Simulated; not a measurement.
# GaP (F-43m): thermal expansion from first principles

How much does GaP expand with temperature?

Experimental results on record:
- volume expansion coefficient 15.9 1e-6/K, heat capacity C_P per formula unit 44.2 J/mol/K and bulk modulus 88.7 GPa near room temperature (given in “High-Throughput Prediction of Finite-Temperature Properties using the Quasi-Harmonic Approximation”, 2016, arXiv:1603.06924)

Program: an electronic-structure code. Level of theory: DFT PBE, scalar-relativistic, plane waves, PAW, in the first sound run; inputs show where later runs differ. Results are calculated unless marked as measured.

### Step 1. Starting point

The structure is cubic, space group F-43m (No. 216). Conventional cell: a = 5.451 Å, b = 5.451 Å, c = 5.451 Å, α = 90.00°, β = 90.00°, γ = 90.00°. Nearest to Ga lie 4 P at 2.36 Å. P has 4 Ga at 2.36 Å nearest. Farther neighbours are not listed.

### Step 2. Probe on a coarse mesh

A cheap single point shows whether the cell is a metal or an insulator and how far it is from rest; that sets the k-mesh and the occupations of what follows.

input.yaml

```yaml
crystal:
  lattice:
    - [0.0, 2.72525, 2.72525]
    - [2.72525, 0.0, 2.72525]
    - [2.72525, 2.72525, 0.0]
  atoms:
    - { symbol: Ga, position: [0.0, 0.0, 0.0] }
    - { symbol: P, position: [0.25, 0.25, 0.25] }
kpoints:
  mp_grid: { grid: [6, 6, 6] }
hamiltonian:
  xc: pbe
scf:
  occupations: { method: gaussian, width: 0.1 }
output:
  forces: true
  stress: true
  eigenvalues: true
```

Command:

```bash
dft run input.yaml --threads 4 --pin off --max-ram 16384MiB --backend cpu --events-out ev --progress --plain --runs-dir out
```

Numbers of over 12 decimals in the logs are rounded to 6 here.

Output:

```text
Engine: dft, aarch64-unknown-linux-gnu
Pseudopotentials: kind: paw
Pseudopotential: Ga, paw, valence charge 13, recommended cutoff 420 eV (normal), Ga.paw
Pseudopotential: P, paw, valence charge 5, recommended cutoff 420 eV (normal), P.paw
Functional definition: PBE
  parameter kappa = 0.804
  parameter beta = 0.066725
  exchange = pbe_x(kappa = kappa, mu = beta*pi^2/3)
  correlation = pbe_c(beta = beta)
Crystal: 2 atoms, lattice volume = 40.481 Å³
Basis set: ecut = 420 eV, 749 PW (Γ), exchange–correlation on 54×54×54 points (8 copies of the dense FFT grid, shifted against one another)
Bands: 13, of which v1, the nominal top of the filled ones, is band 9 counted from 1 (8 counted from 0)
Symmetry: 24 space group operations
Space group: F-43m (ITA 216), of the structure as read, at distance tolerance 3.4e-5 Å
k-points: 16 of 216 (time reversal used)
Non-local potential: Ga, projectors of the file, l = 0: 2, l = 1: 2, l = 2: 3, l = 3: 1
Non-local potential: P, projectors of the file, l = 0: 2, l = 1: 2, l = 2: 2
PAW form: soft (Blöchl's): semilocal exchange-correlation on the pseudo side does not see the compensation charge
PAW one-centre angular grid: Ga, 590 points (default); XC on 64 Gauss nodes
PAW one-centre angular grid: P, 110 points (default); XC on 64 Gauss nodes
Initial density: superposition of atomic densities (neutral atoms: chi_scale 0, normalization atom), corrected by the library's trained network
Initial wavefunctions: pseudopotential atomic-orbital guess
Functional: x = pbe(κ = 0.804, μ = 0.219515), c = pbe(β = 0.066725)
SCF iter   1: F=—  HF=-4539.535128 eV  |F-HF|=—  |Δ(HF+E_count)|=         —  Δρ=1.41e-3  dr2=8.80e-4  ethr=1.77e-3  ⟨swp⟩=6.0  Hψ=1337  notcnv=0
preconditioner: auto → none  [insulator: Δε(μ)=1.644 eV  Ē_g=15.511 eV  σ=0.100 eV  W_gap=1.00  n_scr=14 (ndim 8)  ℏωp=24.8 eV  f_vac=0.011  D(μ)=0.00/eV (n_scr^D=0)  ε∞_Penn≈3.5]
SCF iter   2: F=—  HF=-4539.534332 eV  |F-HF|=—  |Δ(HF+E_count)|=   7.95e-4  Δρ=1.22e-3  dr2=4.02e-4  ethr=4.89e-6  ⟨swp⟩=2.4  Hψ=496  notcnv=0
SCF iter   3: F=—  HF=-4539.534143 eV  |F-HF|=—  |Δ(HF+E_count)|=   1.89e-4  Δρ=4.59e-4  dr2=5.99e-5  ethr=2.23e-6  ⟨swp⟩=2.7  Hψ=346  notcnv=0
SCF iter   4: F=—  HF=-4539.534187 eV  |F-HF|=—  |Δ(HF+E_count)|=   4.36e-5  Δρ=1.73e-4  dr2=6.54e-6  ethr=3.33e-7  ⟨swp⟩=2.0  Hψ=352  notcnv=0
SCF iter   5: F=—  HF=-4539.534184 eV  |F-HF|=—  |Δ(HF+E_count)|=   2.48e-6  Δρ=3.98e-5  dr2=7.53e-7  ethr=3.63e-8  ⟨swp⟩=2.1  Hψ=351  notcnv=0
SCF iter   6: F=—  HF=-4539.534185 eV  |F-HF|=—  |Δ(HF+E_count)|=   3.51e-7  Δρ=2.63e-5  dr2=1.42e-7  ethr=4.19e-9  ⟨swp⟩=2.0  Hψ=272  notcnv=0
SCF iter   7: F=-4539.534185 eV  HF=-4539.534185 eV  |F-HF|=6.23e-9  |Δ(HF+E_count)|=   1.01e-8  Δρ=5.67e-6  dr2=5.77e-9  ethr=5.56e-10  ⟨swp⟩=6.2  Hψ=1030  notcnv=0
SCF 1 converged in 7 iterations: F = -4539.534185 eV  dr2 = 5.77e-9
  greatest PAW one-centre occupation: 0.994 electrons in one spin orbital (limit 2), on the Ga atom at site 0 (counted from 0), in its partial waves of l = 2
SCF converged after 7 iterations
Free energy (F): -4539.534185 eV
Harris-Foulkes:  -4539.534185 eV  (|F-HF|=6.23e-9)
Internal energy: -4539.534185 eV  (E = F + TS)
E sigma→0 (E₀):  -4539.534185 eV
Fermi energy:    7.917618 eV
--- Per-component energies (eV) ---
  E_band       = -58.175300
  E_kinetic    = 186.372807
  E_local      = -2200.547094  (includes V_loc(G=0)·N_el)
  E_nonlocal   = 458.867960
  E_hartree    = 1017.620648
  E_xc         = -130.788850
  E_vxc        = -119.043638  (∫ρ·V_xc dr)
  E_paw        = -2558.414607  (= ΣΔE_a)
  E_vpaw       = -419.062244  (= ΣTr[D̂ρ^β])
  E_aug_tail   = -0.000104  (compensation charges beyond the density's cutoff)
  E_ewald      = -1312.644944
  E_smearing   = -0.000000  (= −TS)
  E_closure    = 0.000000  (closes the sum)
  Σ components = -4539.534185   (vs F -4539.534185, Δ=0.00e0)
--- Forces (eV/Å), atoms counted from 1 ---
  atom   1  Ga     0.00000000    -0.00000000    -0.00000000
  atom   2  P     -0.00000000    -0.00000000    -0.00000000
  max |Σ_I F_I| component: 1.30e-16 eV/Å
--- Stress (GPa, compression-positive) ---
        2.531803       0.000000      -0.000000
        0.000000       2.531803       0.000000
        0.000000       0.000000       2.531803
  P = ⅓ Tr σ = 2.5318 GPa (25.318 kbar)
--- Band table (eV; the first three rows and the last of 16) ---
  k-point 0: bands = [... 5 lower, -5.4013, 7.0923, 7.0923, 7.0923, 8.9192, 10.9731, 10.9731, 10.9731]
  k-point 1: bands = [... 5 lower, -5.0450, 4.7047, 6.7210, 6.7210, 9.5048, 11.5213, 11.5213, 12.1169]
  k-point 2: bands = [... 5 lower, -4.0976, 1.8834, 6.1848, 6.1848, 8.9896, 11.8980, 11.8980, 14.6886]
  k-point 15: bands = [... 5 lower, -2.3653, 0.4835, 3.7157, 3.8281, 10.5677, 10.7368, 14.6373, 14.6610]
```

Elapsed: 0.49 s, on 4 threads of Arm Neoverse V1, shared host; peak memory 0.29 GiB.

The column dr2 measures how far the density is from self-consistency, as an energy; F and HF (Harris–Foulkes) agree once it is small.

Numbers from this step:

```
pressure          : 2.532 GPa
gap on the k-mesh : 1.651 eV
volume per atom   : 20.24 Å³
```

The start is under 2.5 GPa at this level and looks like an insulator or semiconductor on this mesh.

### Step 3. Relaxation

Phonons are second derivatives about a minimum, so cell and atoms are relaxed first, inside the symmetry of the start.

input.yaml, the sections that differ from step 2:

```yaml
kpoints:
  mp_grid: { grid: [8, 8, 8] }
scf:
  occupations: { method: gaussian, width: 0.02 }
output:
  forces: true
  stress: true
  eigenvalues: true
  write_density: true
  write_potential: true
  elf: true
  volumetric_format: npy
relax:
  adjacent_minimum: "off"
  f_tol: 0.005
  max_steps: 80
  cell: { stress_tol: 0.05 }
# crystal, hamiltonian: as in step 2
```

Output:

```text
[...]
Crystal: 2 atoms, lattice volume = 40.481 Å³
Basis set: ecut = 420 eV, 749 PW (Γ), exchange–correlation on 54×54×54 points (8 copies of the dense FFT grid, shifted against one another)
Bands: 13, of which v1, the nominal top of the filled ones, is band 9 counted from 1 (8 counted from 0)
Symmetry: 24 space group operations
[...]
k-points: 29 of 512 (time reversal used)
[...]
SCF iter   1: F=—  HF=-4539.548928 eV  |F-HF|=—  |Δ(HF+E_count)|=         —  Δρ=1.57e-3  dr2=1.34e-3  ethr=1.77e-3  ⟨swp⟩=6.6  Hψ=2584  notcnv=0
[...]
SCF iter   6: F=-4539.547891 eV  HF=-4539.547891 eV  |F-HF|=2.40e-8  |Δ(HF+E_count)|=   4.53e-7  Δρ=1.07e-5  dr2=2.89e-8  ethr=5.56e-10  ⟨swp⟩=10.9  Hψ=2899  notcnv=0
SCF 1 converged in 6 iterations: F = -4539.547891 eV  dr2 = 2.89e-8
[...]
relax step   1: F+E_penalty+E_count = -4539.54789120 eV  Δ(F+E_penalty+E_count) = +0.000e0 eV  max|allowed force component| = 2.961e-16 eV/Å  Δτ_max = 0.0000 Å  P = +2.505 GPa  Ω = 40.481 Å³  (6 SCF iters, dr2 threshold 1.00e-7 eV, accepted)
Crystal: 2 atoms, lattice volume = 41.332 Å³
Basis set: ecut = 420 eV, 869 PW (Γ), exchange–correlation on 54×54×54 points (8 copies of the dense FFT grid, shifted against one another)
[...]
iter 1 solved again at ethr=3.35e-6 eV; its pass at ethr=3.10e-3 eV (dr2=6.04e-4 eV) is discarded
[...]
SCF iter   5: F=-4539.556248 eV  HF=-4539.556248 eV  |F-HF|=8.05e-8  |Δ(HF+E_count)|=   7.24e-9  Δρ=1.42e-5  dr2=5.51e-8  ethr=1.11e-9  ⟨swp⟩=11.1  Hψ=3353  notcnv=0
SCF 2 converged in 5 iterations: F = -4539.556248 eV  dr2 = 5.51e-8
  Residual-converged pass: ⟨swp⟩=1.0  Hψ=493  notcnv=0  max |occ|·‖R‖ = 7.0e-9 eV (tolerance 1.0e-8 eV)  dr2=5.51e-8  dr2_onsite=1.73e-9  max |Δocc| = 0.0e0
relax step   2: F+E_penalty+E_count = -4539.55624765 eV  Δ(F+E_penalty+E_count) = -8.356e-3 eV  max|allowed force component| = 5.898e-17 eV/Å  Δτ_max = 0.0000 Å  P = +0.752 GPa  Ω = 41.332 Å³  energy of the carried Pulay correction = -2.164e-4 eV  (5 SCF iters, dr2 threshold 2.00e-7 eV, accepted)
Crystal: 2 atoms, lattice volume = 41.709 Å³
[...]
SCF iter   4: F=-4539.557077 eV  HF=-4539.557077 eV  |F-HF|=1.24e-7  |Δ(HF+E_count)|=   4.31e-7  Δρ=1.92e-5  dr2=9.86e-8  ethr=1.11e-9  ⟨swp⟩=9.5  Hψ=3274  notcnv=0
SCF 3 converged in 4 iterations: F = -4539.557077 eV  dr2 = 9.86e-8
relax step   3: F+E_penalty+E_count = -4539.55707668 eV  Δ(F+E_penalty+E_count) = -8.290e-4 eV  max|allowed force component| = 6.939e-17 eV/Å  Δτ_max = 0.0000 Å  P = +0.038 GPa  Ω = 41.709 Å³  energy of the carried Pulay correction = -3.107e-4 eV  (4 SCF iters, dr2 threshold 2.00e-7 eV, accepted)
[...]
SCF iter   6: F=-4539.557390 eV  HF=-4539.557390 eV  |F-HF|=1.13e-10  |Δ(HF+E_count)|=  1.98e-10  Δρ=1.92e-7  dr2=9.25e-12  ethr=1.00e-12  ⟨swp⟩=7.0  Hψ=2017  notcnv=0
SCF 4 converged in 6 iterations: F = -4539.557390 eV  dr2 = 9.25e-12
relax step   4: F+E_penalty+E_count = -4539.55738960 eV  Δ(F+E_penalty+E_count) = -3.129e-4 eV  max|allowed force component| = 9.483e-17 eV/Å  Δτ_max = 0.0000 Å  P = +0.042 GPa  Ω = 41.709 Å³  stress off target by 4.19e-2 GPa  SCF on the basis re-selected at this cell (its energy is not comparable with the rows above)  (6 SCF iters)
basis re-selected at this cell: Δ(F+E_penalty+E_count) = -3.129e-4 eV, ΔP = +0.004 GPa vs the last step (what re-selecting the basis moved, of the pressure what is left beyond the Pulay correction that the steps carried, after the strain that the cell walked since its last selection, with what the two solves' SCF thresholds leave and, on support functions, any second-order correction that the steps lacked; it is no m [...]
SCF converged after 6 iterations
Free energy (F): -4539.557390 eV
[...]
Internal energy: -4539.557390 eV  (E = F + TS)
E sigma→0 (E₀):  -4539.557390 eV
Fermi energy:    7.505244 eV
[...]
--- Stress (GPa, compression-positive) ---
        0.041915       0.000000       0.000000
        0.000000       0.041915       0.000000
        0.000000       0.000000       0.041915
  P = ⅓ Tr σ = 0.0419 GPa (0.419 kbar)
--- Band table (eV; the first three rows and the last of 29) ---
  k-point 0: bands = [... 5 lower, -5.5574, 6.7137, 6.7137, 6.7137, 8.2965, 10.6057, 10.6057, 10.6057]
  k-point 1: bands = [... 5 lower, -5.3630, 5.0890, 6.4949, 6.4949, 8.9994, 10.9417, 10.9417, 11.1174]
  k-point 2: bands = [... 5 lower, -4.8122, 2.9031, 6.0793, 6.0793, 8.7668, 11.4377, 11.4377, 12.9091]
  k-point 28: bands = [... 5 lower, -2.6466, 0.2928, 3.2784, 3.4358, 11.4082, 11.4456, 12.7276, 12.8638]
--- Relaxed structure (3 steps of the walk, 3 accepted, 1 SCFs on fresh bases) ---
  F+E_penalty+E_count = -4539.55738960 eV   max|allowed force component| = 9.483e-17 eV/Å   (the final SCF, on the basis selected at the relaxed cell)
  cell:  # Å, volume = 41.7090 Å³
    - [0, 2.752537, 2.752537]
    - [2.752537, 0, 2.752537]
    - [2.752537, 2.752537, 0]
  atoms:
    - { symbol: Ga, position: [0, 0, 0] }
    - { symbol: P, position: [0.25, 0.25, 0.25] }
```

Wall time 2.9 s (4 threads); peak memory 0.34 GiB.

The steps of the relaxation:

| step | energy less that of the first step (eV) | largest force component (eV/Å) | pressure (GPa) | volume (Å³) |
| --- | --- | --- | --- | --- |
| 1 | 0.0000 | 0.0000 | 2.51 | 40.48 |
| 2 | -0.0084 | 0.0000 | 0.75 | 41.33 |
| 3 | -0.0092 | 0.0000 | 0.04 | 41.71 |
| 4* | -0.0095 | 0.0000 | 0.04 | 41.71 |

Relaxation steps marked * repeat the geometry before them on a plane-wave basis chosen anew for their cell, so energy and pressure can jump there.

The run keeps the 24 symmetry operations that it works with, so distortions that break them were not tested.

| conventional cell, symmetrised | before | after | change |
| --- | --- | --- | --- |
| a (Å) | 5.451 | 5.505 | +1.0 % |
| b (Å) | 5.451 | 5.505 | +1.0 % |
| c (Å) | 5.451 | 5.505 | +1.0 % |
| volume (Å³/atom) | 20.24 | 20.85 | +3.0 % |

The relaxed structure:

```xyz
2
Lattice="0.0000 2.7525 2.7525 2.7525 0.0000 2.7525 2.7525 2.7525 0.0000" Properties=species:S:1:pos:R:3 pbc="T T T"
Ga    0.0000    0.0000    0.0000
P     1.3763    1.3763    1.3763
```

This step gave:

```yaml
pressure: 0.04192 GPa
gap_on_the_k_mesh: 1.583 eV
volume_per_atom: 20.85 Å³
```

Electrostatic potential energy in the ac plane of a cell with a along [110], b along [-110] and c along [001] of the cube at fractional y = 0.000, with atoms of Ga and P within 0.2 Å of it. With pseudopotentials it is smooth inside the atoms' cores, unlike the true potential.

Ten even steps from '0' (-55 eV) to '9' (11 eV), each cell a mean:
```
6678989986566789899865
6688756887666887568876
8887201588888872015888
9996000389999960003899
9997201589999972015899
9998655799999986557999
9999989999999999899999
9999999999999999999999
9999999999999999999999
9999999999999999999999
9999999999999999999999
9999999999999999999999
7789999998777899999987
5679999986656799999866
6568999986665689999866
```
Columns run along a (7.8 Å; values clipped at the 3rd and 97th percentile), rows up along c (5.5 Å), edges of the conventional cell, whose origin can differ from the input's. Atoms in or near the plane, at fractional coordinates: Ga at (0.50, 0.00), Ga at (0.00, 0.00), P at (0.75, 0.75), P at (0.25, 0.75).

ELF in the ac plane of a cell with a along [110], b along [-110] and c along [001] of the cube at fractional y = 0.000, with atoms of Ga and P within 0.2 Å of it. It is the smooth field of the valence electrons, not physical close to the nuclei.

Ten even steps from '_' (0.01) to '@' (0.88), each cell a mean:
```
__..--**%%%%%%##==::____..--**%%%%%%##==::__
..::++@@@@%%%%@@##--::..::++@@@@%%%%@@##--::
::==%%@@##::==@@@@**--::==%%@@##::==@@@@**--
::++%%%%--____##@@##--::++%%%%--____##@@##--
..--**##==::--**##++::..--**##==::--**##++::
__..==##%%######**--____..==##%%######**--__
____::++##%%##**--..______::++##%%##**--..__
______::==++==--..__________::==++==--..____
________......________________......________
____________________________________________
....______________........______________....
::::..__________..::::::::..__________..::::
::::::..______..::::::::::::..______..::::::
__..::::......::::::..__..::::......::::::..
..__::--========--..__..__::--========--..__
```
Columns run along a (7.8 Å), rows up along c (5.5 Å), edges of the conventional cell, whose origin can differ from the input's. Atoms in or near the plane, at fractional coordinates: Ga at (0.50, 0.00), Ga at (0.00, 0.00), P at (0.75, 0.75), P at (0.25, 0.75).

Valence density in the ac plane of a cell with a along [110], b along [-110] and c along [001] of the cube at fractional y = 0.000, with atoms of Ga and P within 0.2 Å of it. It is the smooth field of the valence electrons, not physical close to the nuclei.

Values in e/Å³, 8 rows by 16 columns, each cell a mean:
```
10  1  0  0  0  0  1  6 10  1  0  0  0  0  1  6
 0  0  1  1  0  1  0  0  0  0  1  1  0  1  0  0
 0  0  0  1  0  1  0  0  0  0  0  1  0  1  0  0
 0  0  0  0  0  0  0  0  0  0  0  0  0  0  0  0
 0  0  0  0  0  0  0  0  0  0  0  0  0  0  0  0
 0  0  0  0  0  0  0  0  0  0  0  0  0  0  0  0
 0  0  0  0  0  0  0  0  0  0  0  0  0  0  0  0
18  2  0  0  0  0  1 10 18  2  0  0  0  0  1 10
```
Columns run along a (7.8 Å), rows up along c (5.5 Å), edges of the conventional cell, whose origin can differ from the input's. Atoms in or near the plane, at fractional coordinates: Ga at (0.50, 0.00), Ga at (0.00, 0.00), P at (0.75, 0.75), P at (0.25, 0.75).

The relaxation ends with a pressure of 0.04 GPa.

### Step 4. Relaxing to small residual forces and stress

The relaxation is repeated with tighter thresholds on force and stress, since phonons are sensitive to what is left; a change of mesh or smearing in the input moves the cell too.

input.yaml

```yaml
crystal:
  lattice:
    - [0.0, 2.7525367976, 2.7525367976]
    - [2.7525367976, 0.0, 2.7525367976]
    - [2.7525367976, 2.7525367976, 0.0]
  atoms:
    - { symbol: Ga, position: [0.0, 0.0, 0.0] }
    - { symbol: P, position: [0.25, 0.25, 0.25] }
kpoints:
  mp_grid: { grid: [8, 8, 8] }
hamiltonian:
  xc: pbe
scf:
  occupations: { method: fixed }
output:
  forces: true
  stress: true
  eigenvalues: true
relax:
  adjacent_minimum: "off"
  f_tol: 0.001
  max_steps: 60
  cell: { stress_tol: 0.01 }
```

Output:

```text
[...]
Crystal: 2 atoms, lattice volume = 41.709 Å³
Basis set: ecut = 420 eV, 869 PW (Γ), exchange–correlation on 54×54×54 points (8 copies of the dense FFT grid, shifted against one another)
Bands: 13, of which v1, the nominal top of the filled ones, is band 9 counted from 1 (8 counted from 0)
Symmetry: 24 space group operations
[...]
k-points: 29 of 512 (time reversal used)
[...]
k-point 28: bands = [... 5 lower, -2.6519, 0.2884, 3.2742, 3.4317, 11.4014, 11.4365, 12.7193, 12.8572]
--- Relaxed structure (3 steps of the walk, 3 accepted, 1 SCFs on fresh bases) ---
[...]
cell:  # Å, volume = 41.7317 Å³
    - [0, 2.753037, 2.753037]
    - [2.753037, 0, 2.753037]
    - [2.753037, 2.753037, 0]
  atoms:
    - { symbol: Ga, position: [0, 0, 0] }
    - { symbol: P, position: [0.25, 0.25, 0.25] }
[key lines of the parts left out:]
SCF converged after 8 iterations
Free energy (F): -4539.557393 eV
Fermi energy:    6.707062 eV
P = ⅓ Tr σ = -0.0001 GPa (-0.001 kbar)
```

It took 2.6 s on 4 threads; peak memory 0.33 GiB.

Little changed from the start: no atom moved by 0.005 Å and no cell edge by 0.1 %.

Numbers from this step:

```yaml
pressure: -8.11e-5 GPa
gap_on_the_k_mesh: 1.578 eV
volume_per_atom: 20.87 Å³
```

The residual pressure is -8.1e-5 GPa, small enough for phonons.

(Part 1 of 2 ends here.)

[Logs are printed without paths, hosts, clocks, repeated set-up lines and the standing remarks that a program may print on its own settings, such as how far it seeks lower states.]

[Hosts, paths, dates, database ids (printed as entryN), source tags and the programs' standing remarks are cut or masked in the printed files.]

[A step with changed settings may run another functional than the one named; its input shows which.]

[Pressures of single members of a volume series are the stress at the run's cutoff; with an incomplete basis they can lie off −dE/dV of the same runs, and they are not shown converged.]
